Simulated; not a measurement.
**V_O-V_O (F2 centre) (0) in a 64-atom cell of MgO (Fm-3m)**

How does the lattice of MgO (Fm-3m) respond to V_O-V_O (F2 centre) at charge 0, and which states lie at the filling edge? The model is a cell of 64 host atoms with 2 O taken out.

Calculated with an electronic-structure code; plane-wave PAW DFT, PBE; relaxation and single points of a defect supercell.

This is a report of a sequence of runs, with most program output left out.

**1. Set-up**

The cell holds 62 atoms: 32 Mg and 30 O. Cell: a = 8.507 Å, b = 8.507 Å, c = 8.507 Å, α = 90.0°, β = 90.0°, γ = 90.0°. It derives from MgO (space group Fm-3m). Nearest the centre at fractional (0.250, 0.375, 0.375): Mg18 at 1.50 Å, Mg11 at 1.50 Å, O20 at 2.60 Å, O51 at 2.60 Å, Mg32 at 2.60 Å, Mg24 at 2.60 Å, O13 at 2.60 Å, Mg2 at 2.60 Å.

Coordinates:

```xyz
62
Lattice="8.5074 0.0000 0.0000 0.0000 8.5074 0.0000 0.0000 0.0000 8.5074" Properties=species:S:1:pos:R:3 pbc="T T T"
Mg    0.0000    0.0000    0.0000
Mg    0.0000    2.1268    2.1268
Mg    2.1268    0.0000    2.1268
Mg    2.1268    2.1268    0.0000
O     0.0000    0.0000    2.1268
O     0.0000    2.1268    0.0000
O     2.1268    0.0000    0.0000
Mg    0.0000    0.0000    4.2537
Mg    0.0000    2.1268    6.3805
Mg    2.1268    0.0000    6.3805
Mg    2.1268    2.1268    4.2537
O     0.0000    0.0000    6.3805
O     0.0000    2.1268    4.2537
O     2.1268    0.0000    4.2537
O     2.1268    2.1268    6.3805
Mg    0.0000    4.2537    0.0000
Mg    0.0000    6.3805    2.1268
Mg    2.1268    4.2537    2.1268
Mg    2.1268    6.3805    0.0000
O     0.0000    4.2537    2.1268
O     0.0000    6.3805    0.0000
O     2.1268    4.2537    0.0000
O     2.1268    6.3805    2.1268
Mg    0.0000    4.2537    4.2537
Mg    0.0000    6.3805    6.3805
Mg    2.1268    4.2537    6.3805
Mg    2.1268    6.3805    4.2537
O     0.0000    4.2537    6.3805
O     0.0000    6.3805    4.2537
O     2.1268    6.3805    6.3805
Mg    4.2537    0.0000    0.0000
Mg    4.2537    2.1268    2.1268
Mg    6.3805    0.0000    2.1268
Mg    6.3805    2.1268    0.0000
O     4.2537    0.0000    2.1268
O     4.2537    2.1268    0.0000
O     6.3805    0.0000    0.0000
O     6.3805    2.1268    2.1268
Mg    4.2537    0.0000    4.2537
Mg    4.2537    2.1268    6.3805
Mg    6.3805    0.0000    6.3805
Mg    6.3805    2.1268    4.2537
O     4.2537    0.0000    6.3805
O     4.2537    2.1268    4.2537
O     6.3805    0.0000    4.2537
O     6.3805    2.1268    6.3805
Mg    4.2537    4.2537    0.0000
Mg    4.2537    6.3805    2.1268
Mg    6.3805    4.2537    2.1268
Mg    6.3805    6.3805    0.0000
O     4.2537    4.2537    2.1268
O     4.2537    6.3805    0.0000
O     6.3805    4.2537    0.0000
O     6.3805    6.3805    2.1268
Mg    4.2537    4.2537    4.2537
Mg    4.2537    6.3805    6.3805
Mg    6.3805    4.2537    6.3805
Mg    6.3805    6.3805    4.2537
O     4.2537    4.2537    6.3805
O     4.2537    6.3805    4.2537
O     6.3805    4.2537    4.2537
O     6.3805    6.3805    6.3805
```

Known beforehand: the electronic dielectric constant, 3.24, and the static one, 11.19, computed on the host (DFPT, PBE).

The cell's shortest repeat is 8.5 Å.

The run is spin-polarised, with the moment locked to 2 μB.

**2. Geometry, PBE**

Each atom starts 0.05 Å or so off its site in a random direction: a symmetric start keeps its symmetry, and would miss off-centre moves and Jahn–Teller distortions. Forces are taken at the zone centre alone. The moment is locked at 2 μB to get this spin state; other moments, where tried, are runs of their own.

Input file q0_M2.relax_smeared/input.yaml:

```yaml
crystal:
  lattice:
    - [4.25369418, 0.0, 0.0]
    - [0.0, 4.25369418, 0.0]
    - [0.0, 0.0, 4.25369418]
  atoms:
    - { symbol: Mg, position: [0.0, 0.0, 0.0] }
    - { symbol: Mg, position: [0.0, 0.5, 0.5] }
    - { symbol: Mg, position: [0.5, 0.0, 0.5] }
    - { symbol: Mg, position: [0.5, 0.5, 0.0] }
    - { symbol: O, position: [0.0, 0.0, 0.5] }
    - { symbol: O, position: [0.0, 0.5, 0.0] }
    - { symbol: O, position: [0.5, 0.0, 0.0] }
    - { symbol: O, position: [0.5, 0.5, 0.5] }
  supercell: [2, 2, 2]
  defects: [{ vacancy: 30 }, { vacancy: 7 }]
basis:
  ecutwfc: 420
  xc_grid: 2
hamiltonian:
  xc: pbe
kpoints:
  mp_grid: { grid: [1, 1, 1] }
magnetization:
  spin_polarized: true
  initial_magnetization: 2
  spin_locking: { lock_magnetization: hard }
scf:
  occupations: { method: fermi_dirac, width: 0.01 }
  max_iter: 80
output:
  forces: true
  charged_corrections:
    epsilon: 3.24
    static_epsilon: 11.19
    defect_position: [0.25, 0.375, 0.375]
relax:
  f_tol: 0.01
  max_steps: 80
  random_displacement: { amplitude: 0.05, seed: 974 }
checkpoint:
  write: "../q0_M2.relax_smeared.run"
  compress: false
  write_wavefunctions: true
  write_every: 100000
```

Run with:

```
$ dft run input.yaml --threads 4 --pin off --max-ram 9420MiB --backend cpu --events-out ev --progress --plain --runs-dir out
```

It took 34 s on 4 threads of Arm Neoverse V1, shared host; peak memory 1.4 GiB; 2.2 min of CPU time.

Relaxation path:

| step | energy less that of the first step (eV) | largest force component (eV/Å) |
| --- | --- | --- |
| 1 | 0.0000 | 1.0670 |
| 2 | -0.7540 | 0.6303 |
| 3 | -1.1045 | 0.0412 |
| 4 | -1.1061 | 0.0077 |
| 5 | -1.1061 | 0.0077 |

The atoms that moved most (Å, from the sites as typed, ahead of the random displacement, the mean shift of all atoms taken out):

| atom | dx | dy | dz | length |
| --- | --- | --- | --- | --- |
| Mg27 | 0.000 | 0.072 | 0.013 | 0.073 |
| Mg3 | 0.000 | -0.072 | -0.013 | 0.073 |
| Mg4 | 0.000 | -0.012 | -0.072 | 0.073 |
| Mg26 | 0.000 | 0.012 | 0.072 | 0.073 |
| Mg2 | -0.053 | 0.009 | 0.009 | 0.055 |
| Mg32 | 0.053 | 0.009 | 0.009 | 0.055 |
| Mg24 | -0.053 | -0.009 | -0.009 | 0.055 |
| Mg55 | 0.053 | -0.009 | -0.009 | 0.054 |

The largest force component ends at 0.0077 eV/Å, within the tolerance of 0.01 eV/Å. The energy fell by 1.11 eV, counted from the randomly displaced start.

The atoms nearest to the centre after the run:

| atom | distance (Å) |
| --- | --- |
| Mg18 | 1.533 |
| Mg11 | 1.542 |
| O51 | 2.611 |
| O20 | 2.614 |
| O44 | 2.616 |
| O13 | 2.619 |
| Mg55 | 2.637 |
| Mg24 | 2.641 |
| Mg32 | 2.641 |
| Mg2 | 2.645 |

**3. Levels and charges at this geometry**

This run also reports how far each state near the gap is spread, and the spin density at the nuclei.

Input file q0_M2.point/input.yaml:

```yaml
crystal:
  checkpoint: "../q0_M2.relax_smeared.run"
  host: checkpoint
basis:
  ecutwfc: 420
  xc_grid: 2
hamiltonian:
  xc: pbe
kpoints:
  mp_grid: { grid: [1, 1, 1] }
magnetization:
  spin_polarized: true
  initial_magnetization: 2
  spin_locking: { lock_magnetization: hard }
scf:
  occupations: { method: fermi_dirac, width: 0.01 }
  max_iter: 80
output:
  forces: true
  eigenvalues: true
  charged_corrections:
    epsilon: 3.24
    static_epsilon: 11.19
    defect_position: [0.25, 0.375, 0.375]
  eigenstates: { localisation: true }
  populations: true
  efg: {}
  band_densities: [{ bands: [v1, v1] }, { bands: [c1, c1] }]
  write_density: true
  write_potential: true
  volumetric_format: npy
checkpoint:
  read: "../q0_M2.relax_smeared.run"
  write: "../q0_M2.point.run"
  compress: false
  write_wavefunctions: false
  write_every: 100000
```

Wall time 14 s (4 threads); peak memory 1.2 GiB; 52 s of CPU time.

States next to the filling edge at the first k-point, on the run's own zero (eigenstates.tsv). The participation number counts the atoms that a state is spread over, of 62; bands count from 0.

| spin | band | energy (eV) | occupation | participation | largest share on | share |
| --- | --- | --- | --- | --- | --- | --- |
| down | 243 | 6.959 | 1.00 | 11.1 | O37 | 0.14 |
| down | 244 | 6.960 | 1.00 | 17.9 | O12 | 0.10 |
| down | 245 | 7.436 | 1.00 | 30.3 | O7 | 0.05 |
| down | 246 | 7.447 | 1.00 | 30.3 | O37 | 0.05 |
| down | 247 | 7.467 | 1.00 | 31.9 | O37 | 0.04 |
| down | 248 | 9.471 | 1.00 | 16.3 | Mg11 | 0.14 |
| down | 249 | 10.900 | 0.00 | 17.7 | Mg11 | 0.09 |
| down | 250 | 12.624 | 0.00 | 46.2 | Mg11 | 0.07 |
| down | 251 | 13.899 | 0.00 | 22.4 | Mg24 | 0.09 |
| down | 252 | 13.960 | 0.00 | 24.3 | Mg3 | 0.08 |
| down | 253 | 14.170 | 0.00 | 19.7 | Mg11 | 0.13 |
| up | 245 | 7.419 | 1.00 | 30.2 | O7 | 0.05 |
| up | 246 | 7.430 | 1.00 | 30.0 | O37 | 0.05 |
| up | 247 | 7.450 | 1.00 | 31.7 | O37 | 0.04 |
| up | 248 | 8.817 | 1.00 | 16.8 | Mg11 | 0.14 |
| up | 249 | 10.050 | 1.00 | 17.9 | Mg11 | 0.09 |
| up | 250 | 12.420 | 1.00 | 42.4 | Mg11 | 0.07 |
| up | 251 | 13.438 | 0.00 | 25.5 | Mg3 | 0.07 |
| up | 252 | 13.577 | 0.00 | 20.4 | Mg2 | 0.09 |
| up | 253 | 13.846 | 0.00 | 17.8 | Mg11 | 0.13 |
| up | 254 | 14.172 | 0.00 | 24.4 | Mg11 | 0.08 |
| up | 255 | 14.641 | 0.00 | 16.6 | Mg2 | 0.11 |

Under PBE at the zone centre alone, the highest filled state is spin up, spread over 42 of 62 atoms, and the lowest empty one, 1.52 eV below it, is spin down, spread over 18 of 62 atoms.

Valence electrons by atom (Löwdin), nearest atoms first, with the excess over far atoms of the same element, which can also hold differences between inequivalent host sites (the log counts sites from 0):

| atom | distance from the centre (Å) | electrons | excess |
| --- | --- | --- | --- |
| Mg18 | 1.53 | 8.771 | 0.283 |
| Mg11 | 1.54 | 8.770 | 0.283 |
| O51 | 2.61 | 7.396 | 0.005 |
| O20 | 2.61 | 7.396 | 0.005 |
| O44 | 2.62 | 7.396 | 0.005 |
| O13 | 2.62 | 7.396 | 0.005 |
| Mg55 | 2.64 | 8.569 | 0.081 |
| Mg24 | 2.64 | 8.569 | 0.081 |

The atoms' spheres hold 0.56 of the 2 μB, none over 0.03 μB.

Isotropic hyperfine couplings from the contact spin densities (Fermi contact term with core polarisation, no dipolar part), the largest:

| atom | isotope | distance from the centre (Å) | contact spin density (e/Å³) | A (MHz) |
| --- | --- | --- | --- | --- |
| O7 | 17O | 4.51 | 0.954 | -42.9 |
| O30 | 17O | 4.50 | 0.954 | -42.8 |
| O37 | 17O | 6.20 | 0.852 | -38.3 |
| O62 | 17O | 6.19 | 0.852 | -38.3 |
| O6 | 17O | 3.96 | 0.738 | -33.2 |
| O59 | 17O | 3.95 | 0.738 | -33.1 |
| O36 | 17O | 3.96 | 0.738 | -33.1 |
| O5 | 17O | 3.96 | 0.738 | -33.1 |
| O35 | 17O | 3.96 | 0.738 | -33.1 |
| O28 | 17O | 3.96 | 0.738 | -33.1 |

Spin density in the bc plane at fractional x = 0.250, through the centre, with atoms of Mg and O within 0.45 Å of it.

Ten even steps from '0' (0.000 e/Å³) to '9' (0.053 e/Å³), each cell a mean:
```
410000100002730000000016
000000000000110000000001
000000000000000000000000
000000000000000000000000
000004300000000001420000
000015520001100016830000
000000320000000017610000
000000100012322001100000
000000000245664200000000
000000001357886420000000
100000102578998620000013
410002103689998620100017
420000014789987520100002
100011246788875310000000
000134567877653200000000
002357888764321000000000
013678998631000002200000
014799997520110013530001
014799987410200001530000
013689875310000000100000
002467753100000000000000
000234432000000000000000
520011110002100000000001
950000000014410000000014
```
Columns run along b (8.5 Å), rows up along c (8.5 Å). Atoms in or near the plane, at fractional coordinates: Mg at (0.99, 0.25), Mg at (0.25, 0.99), O at (0.00, 0.00), Mg at (0.00, 0.75), Mg at (0.25, 0.50), O at (0.00, 0.50), O at (0.25, 0.75), Mg at (0.50, 0.25), Mg at (0.75, 0.00), O at (0.50, 0.00), O at (0.75, 0.25), Mg at (0.50, 0.76), Mg at (0.76, 0.50), O at (0.75, 0.75).

Electrostatic potential energy in the bc plane at fractional x = 0.250, through the centre, with atoms of Mg and O within 0.45 Å of it. With pseudopotentials it is smooth inside the atoms' cores, unlike the true potential.

Values in eV, 13 rows by 16 columns, each cell a mean:
```
-20   4   3 -33 -43  -5   8 -12 -18   5   4 -26 -38  -3   8 -11
  5   8   9   5   4   8   9   5   3   8   9   7   5   9   9   6
-40  -4   8 -13 -21   3   3 -34 -47  -7   7 -14 -22   4   3 -29
-50  -8   8 -21 -32   0   3 -33 -46  -7   7 -22 -31   2   2 -38
  1   7  10   6   4   9   9   5   3   8  10   7   5   9   8   3
-11   7   5 -20 -26   0  10  12  12  11   6 -14 -29  -3   8  -3
-37  -3   1 -48 -57  -9  10  13  13  11   3 -38 -63 -16   5 -25
 -1   9   7  -3  -5   6  11  11  11  10   8  -1  -8   4   9   3
 -8   5  10  11  11  12   8  -3  -9   4  10   1  -3   9   6  -7
-56  -6   9  13  13  12   2 -44 -61 -13   4 -28 -36  -1  -3 -52
-20   3  10  12  12  11   6 -15 -24   0   9  -3  -8   8   4 -18
  4  10   9   3   2   7  10   6   3   9   8   2   0   7  10   6
-33   0   2 -37 -47  -6   6 -25 -32   1   2 -39 -53  -8   6 -22
```
Columns run along b (8.5 Å; values clipped at the 3rd and 97th percentile), rows up along c (8.5 Å). Atoms in or near the plane, at fractional coordinates: Mg at (0.99, 0.25), Mg at (0.25, 0.99), O at (0.00, 0.00), Mg at (0.00, 0.75), Mg at (0.25, 0.50), O at (0.00, 0.50), O at (0.25, 0.75), Mg at (0.50, 0.25), Mg at (0.75, 0.00), O at (0.50, 0.00), O at (0.75, 0.25), Mg at (0.50, 0.76), Mg at (0.76, 0.50), O at (0.75, 0.75).

Valence density in the bc plane at fractional x = 0.250, through the centre, with atoms of Mg and O within 0.45 Å of it. It is the smooth field of the valence electrons, not physical close to the nuclei.

Ten steps, logarithmic in the rise over the least value, from '_' (0 e/Å³) to '@' (24 e/Å³), each cell a mean:
```
**++::..--%%@@**....==****++::..--##%%**....--**
==--..__..==++--____::--==--..__..--==::____::--
....______....________......______....________..
::..____..::--::..____::--..____..::--::..____..
##==__..--++++==::__::##%%++....--++++==::__::**
@@##::..==**##**--..==@@@@##..::==**##++--..==@@
%%**....--****++--..::##%%++....==****++::..--##
==::____::====--..____::--..__..::====--..__..--
..________..::..________________........______..
--::..____..::____________________..::..____..::
++==::..::####==________________..**##++....--++
##**--..==@@@@##..______________--%%@@%%--..==**
**++--..--%%%%**..______________::##%%##::..--**
==--..____----..__________________::==::____::==
....______________________________....________..
..____________________....______..----::..____..
##--________________::**##==__..--++**==::__--**
@@**..______________==%%@@##..::==**##++--..++@@
%%++________________--%%@@**....==****++::..==%%
==..__________________--==::____::--==--..__..--
..____________________......______......______..
--::..______..______..----::..____..::..____..::
**==::__..++**--__..--++**==::__::**##==....--++
##++--..==%%@@##....==**##++::..==%%@@##::..==**
```
Columns run along b (8.5 Å), rows up along c (8.5 Å). Atoms in or near the plane, at fractional coordinates: Mg at (0.99, 0.25), Mg at (0.25, 0.99), O at (0.00, 0.00), Mg at (0.00, 0.75), Mg at (0.25, 0.50), O at (0.00, 0.50), O at (0.25, 0.75), Mg at (0.50, 0.25), Mg at (0.75, 0.00), O at (0.50, 0.00), O at (0.75, 0.25), Mg at (0.50, 0.76), Mg at (0.76, 0.50), O at (0.75, 0.75).

**4. A twin run**

A result that moves with a numerical setting isn't converged in it, so settings are changed against the first run's last step.

Input file q0_M2.try0/input.yaml:

```yaml
crystal:
  lattice:
    - [8.50738835, 0.0, 0.0]
    - [0.0, 8.50738835, 0.0]
    - [0.0, 0.0, 8.50738835]
  atoms:
    - { symbol: Mg, position: [-0.00044357, -0.00055582, 0.00019512] }
    - { symbol: Mg, position: [-0.00651738, 0.25042609, 0.25113007] }
[... 8 atom lines left out ...]
    - { symbol: Mg, position: [0.24979779, 0.24656064, 0.50289243] }
[... 1 atom line left out ...]
    - { symbol: O, position: [-0.00162604, 0.24928744, 0.50011206] }
[... 4 atom lines left out ...]
    - { symbol: Mg, position: [0.24969836, 0.50212387, 0.2472544] }
[... 1 atom line left out ...]
    - { symbol: O, position: [-0.00168918, 0.49939966, 0.2500217] }
[... 1 atom line left out ...]
    - { symbol: O, position: [0.24974526, 0.49731365, 0.00265666] }
    - { symbol: O, position: [0.24974448, 0.74671172, 0.25213983] }
    - { symbol: Mg, position: [-0.00649891, 0.49826357, 0.49898569] }
[... 7 atom lines left out ...]
    - { symbol: Mg, position: [0.50599493, 0.2504126, 0.25116129] }
[... 11 atom lines left out ...]
    - { symbol: O, position: [0.50114702, 0.24925485, 0.50013586] }
[... 6 atom lines left out ...]
    - { symbol: O, position: [0.50115909, 0.49938769, 0.2500036] }
[... 3 atom lines left out ...]
    - { symbol: Mg, position: [0.50596973, 0.49823204, 0.49903389] }
[... 6 atom lines left out ...]
    - { symbol: O, position: [0.74974206, 0.74877307, 0.74950558] }
  host:
    repeats: [2, 2, 2]
    atoms:
      - { symbol: Mg, position: [0.0, 0.0, 0.0] }
      - { symbol: Mg, position: [0.0, 0.5, 0.5] }
      # ... 6 more atoms of the perfect host
  symmetry: { detect: false }
basis:
  ecutwfc: "700 eV"
  xc_grid: 2
hamiltonian:
  xc: pbe
kpoints:
  mp_grid: { grid: [1, 1, 1] }
magnetization:
  spin_polarized: true
  initial_magnetization: 2
  spin_locking: { lock_magnetization: hard }
scf:
  occupations: { method: fermi_dirac, width: 0.01 }
  algorithm: density_mixing
  max_iter: 80
output:
  forces: true
  eigenvalues: true
  charged_corrections:
    epsilon: 3.24
    static_epsilon: 11.19
    defect_position: [0.25, 0.375, 0.375]
```

Run time: 28 s. Hardware: 4 threads; peak memory 2.3 GiB.

The change under test: scf.algorithm = "density_mixing", crystal.symmetry = {"detect": false} and basis.ecutwfc = "700 eV" (was 420). Keys that steer the run, such as step limits, occupations and the start, can differ too, as the input shows.

The energy moves by -0.190 eV against the sound run on this structure.

From the caveats of place-levels on the PBE run of this state at the zone centre alone, each cut to its opening words:

- charge 0 (2 μB): its only k-point is the zone centre, where a defect's energies can be off by tenths of an eV or more
- charge 0 (2 μB): its moments are held at its close (magnetization.spin_locking), by a field of 0.760 eV a Bohr magneton, and its energy and levels are of the state that this [...]
- charge 0 (2 μB): flagged: stability check not made

**5. Summary of results**

```yaml
charge: 0
total_moment: 2.00 μB, locked in the input
energy_over_the_lowest_state_of_this_charge_uncorrected: 1.85 eV
energy_gained_in_the_first_finished_relaxation_of_this_state_as_set_up: 1.11 eV, from the randomly displaced start
largest_displacement_from_the_ideal_sites: 0.07 Å
atoms_nearest_to_the_centre: Mg 1.53, Mg 1.54, O 2.61, O 2.61, O 2.62, O 2.62, Mg 2.64, Mg 2.64, Mg 2.64, Mg 2.65 Å
highest_filled_state_at_the_first_k_point: spin up, spread over 42 of 62 atoms
lowest_empty_state_at_the_first_k_point: 1.52 eV below it, spin down, spread over 18 of 62 atoms
largest_contact_hyperfine_coupling: -43 MHz (17O, O7)
```

**Reading.** At charge 0 the cell relaxes by 1.11 eV from its start (a figure that depends in part on that start) in its first finished relaxation; after the last one (PBE) atoms stand up to 0.07 Å from the ideal sites; at the first k-point the highest filled state is spread over 42 of 62 atoms and the lowest empty one lies 1.52 eV below it. place-levels (PBE) holds charge 0 at 0 μB (lowest) and 2 μB (1.85 eV over the lowest). Another run of this charge, with another spin or start, lies 1.85 eV lower under PBE at the zone centre alone, so this is not the ground state. The energy fell by 1.106 eV from the randomly displaced start; against the sites as typed, Mg27 ends farthest off, by 0.07 Å, once the mean shift is taken out. Keep in mind: sampling at the zone centre alone can move energies of charged and open-shell states by tenths of an eV or more in cells of this size; the images are only 8.5 Å apart; PBE makes the gap too small and tends to spread out bound carriers.

[Logs are printed without paths, hosts, clocks, repeated set-up lines and the standing remarks that a program may print on its own settings, such as how far it seeks lower states.]

[Hosts, paths, dates, database ids (printed as entryN), source tags and the programs' standing remarks are cut or masked in the printed files.]

[A defect's name tells the site on which it was built; relaxed atoms can leave that site.]

[For some hosts the program warned that the k-mesh of the response run may be too coarse for force constants and the static dielectric constant; such warnings are not shown here.]
